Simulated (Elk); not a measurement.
**KCrF3: a ladder in all numerical settings together**

Wanted: the cheapest choice of all numerical settings together that holds the magnetic results of KCrF3.

Main program and level: Elk 11.2.3 (patched build); PBE with U = 3.50 eV on Cr d; all-electron APW+lo, Dirac cores, scalar-relativistic bands.

This is a report of a sequence of runs, with most program output left out.

**1. The structure**

Symmetry: P4/mmm, No. 123, tetragonal system. The conventional cell has a = 4.094 Å, b = 4.094 Å, c = 4.601 Å, α = 90.00°, β = 90.00°, γ = 90.00°. Nearest to K lie 12 F at 2.89 to 3.08 Å. Nearest to Cr lie 6 F at 2.05 to 2.30 Å. Nearest to F lie 2 Cr at 2.30 Å and 4 K at 2.89 Å. F has 2 Cr at 2.05 Å and 4 K at 3.08 Å nearest. Farther neighbours and most contacts between anions are not listed.

The cell comes from a database of computed structures and need not be the stable phase.

**2. Rung 1 (rgkmax 5, mesh 2×2×2), start ferro +**

Several settings change at once from rung to rung, from a quick look to a careful run; the headings and inputs name them.

Moments are seeded by fields in the spheres (the last three columns under atoms), set against the wanted direction and reduced each loop.

Contents of elk.in:

```
tasks
  0

xctype
  20

rgkmax
  5.0

nempty
  4

swidth
  0.002

reducebf
  0.6

epsengy
  1e-05

maxscl
  100

lmaxi
  2

lmaxapw
  6

lmaxo
  4

gmaxvr
  10.0

spinpol
  .true.

sppath
  './'

avec
  7.73580176103 0.00000000000 0.00000000000
  0.00000000000 7.73580176103 0.00000000000
  0.00000000000 0.00000000000 8.69394392882

atoms
  3
  'K.in'
  1
  0.5000000000 0.5000000000 0.5000000000   0.000000 0.000000 0.000000
  'Cr.in'
  1
  0.0000000000 0.0000000000 0.0000000000   0.000000 0.000000 -0.225000
  'F.in'
  3
  0.0000000000 0.0000000000 0.5000000000   0.000000 0.000000 0.000000
  0.0000000000 0.5000000000 0.0000000000   0.000000 0.000000 0.000000
  0.5000000000 0.0000000000 0.0000000000   0.000000 0.000000 0.000000

ngridk
  2 2 2

dft+u
  1 1
  2 2 0.128623 0.000000
```

Launch:

```bash
$ OMP_NUM_THREADS=4 elk
```

Wall time 17 s (4 threads of Arm Neoverse V2, shared host); peak memory 0.16 GiB.

Spin moment in the muffin-tin sphere by atom:

```
atom  spin moment in the muffin-tin sphere (μB)
  K1                                       0.00
 Cr2                                       3.44
  F3                                       0.03
  F4                                       0.02
  F5                                       0.02
```

Numbers from this step:

| Property | Result |
| --- | --- |
| magnetization | 4.000 μB |
| final state | ferromagnetic |

After 31 cycles the largest moment stands at 3.44 μB.

**3. Rung 2 (rgkmax 6, mesh 4×4×4), start ferro +**

elk.in: that of step 2 with these lines changed.

```diff
@@ -7,6 +7,6 @@
 rgkmax
-  5.0
+  6.0
 
 nempty
-  4
+  6
 
@@ -31,6 +31,6 @@
 lmaxo
-  4
+  6
 
 gmaxvr
-  10.0
+  12.0
 
@@ -62,3 +62,3 @@
 ngridk
-  2 2 2
+  4 4 4
```

Launch:

```bash
$ OMP_NUM_THREADS=4 elk
```

Wall time 62 s (4 threads); peak memory 0.31 GiB; 3.7 min of CPU time.

Spin moment in the muffin-tin sphere by atom:

```
atom  spin moment in the muffin-tin sphere (μB)
  K1                                       0.00
 Cr2                                       3.49
  F3                                       0.04
  F4                                       0.02
  F5                                       0.02
```

Read from the output:

* magnetization: 4.000 μB
* final state: ferromagnetic

The largest moment moves by +0.06 μB from rung 1, at 4.5 times its CPU time.

**4. Rung 3 (rgkmax 7, mesh 6×6×6), start ferro +**

elk.in: that of step 3 with these lines changed.

```diff
@@ -7,6 +7,6 @@
 rgkmax
-  6.0
+  7.0
 
 nempty
-  6
+  10
 
@@ -28,3 +28,3 @@
 lmaxapw
-  6
+  8
 
@@ -62,3 +62,3 @@
 ngridk
-  4 4 4
+  6 6 6
```

Launch:

```bash
$ OMP_NUM_THREADS=4 elk
```

It took 3.4 min on 4 threads; peak memory 0.28 GiB.

Numbers from this step:

```
magnetization  : 4.000 μB
final state    : ferromagnetic
largest moment : 3.523 μB
```

The largest moment moves by +0.03 μB from rung 2, at 3.6 times its CPU time.

**5. Rung 4 (rgkmax 8, mesh 6×6×6), start ferro +**

elk.in: that of step 4 with these lines changed.

```diff
@@ -7,6 +7,6 @@
 rgkmax
-  7.0
+  8.0
 
 nempty
-  10
+  16
 
@@ -28,9 +28,9 @@
 lmaxapw
+  10
+
+lmaxo
   8
 
-lmaxo
-  6
-
 gmaxvr
-  12.0
+  16.0
```

Launch:

```bash
$ OMP_NUM_THREADS=4 elk
```

Run time: 9.4 min. Hardware: 4 threads; peak memory 0.56 GiB.

This step gave:

```
magnetization  : 4.000 μB
final state    : ferromagnetic
largest moment : 3.530 μB
```

The largest moment moves by +0.01 μB from rung 3, at 2.7 times its CPU time.

**6. Side by side**

Ladder, by row:

```
rung  rgkmax   mesh  empty states an atom  state from the first start  moment, first (μB)  CPU time (s)
   1       5  2x2x2                     4               ferromagnetic               3.439         48.61
   2       6  4x4x4                     6               ferromagnetic               3.495         220.2
   3       7  6x6x6                    10               ferromagnetic               3.523         797.2
   4       8  6x6x6                    16               ferromagnetic                3.53          2160
```

**7. Outcome**

```
range of the moment in the table, first start             : 3.44 to 3.53 μB
range of CPU time                                         : 49 s to 36 min
first rung from which all stay within 0.03 μB of the last : 3
```

**Reading.** From rung 3 on the result stays within 0.0072 μB of the last rung, inside the margin of 0.03 μB set for it, at 37 % of the last rung's cost. Only the parallel start was run, so no other order was compared. With a GGA and lmaxo under 10 this build's totals carry angular errors that reach some ten meV an atom in oxides, so smaller differences are in doubt.

[Logs and program files are shortened in this print: banners, set-up blocks, solver, clock and traceback lines can be left out without a mark of their own.]

[Logs are printed without paths, hosts, clocks, repeated set-up lines and the standing remarks that a program may print on its own settings, such as how far it seeks lower states.]

[Hosts, paths, dates, database ids (printed as entryN), source tags and the programs' standing remarks are cut or masked in the printed files.]

[Where a cell is said to come from a database of computed structures, the database is the Materials Project.]
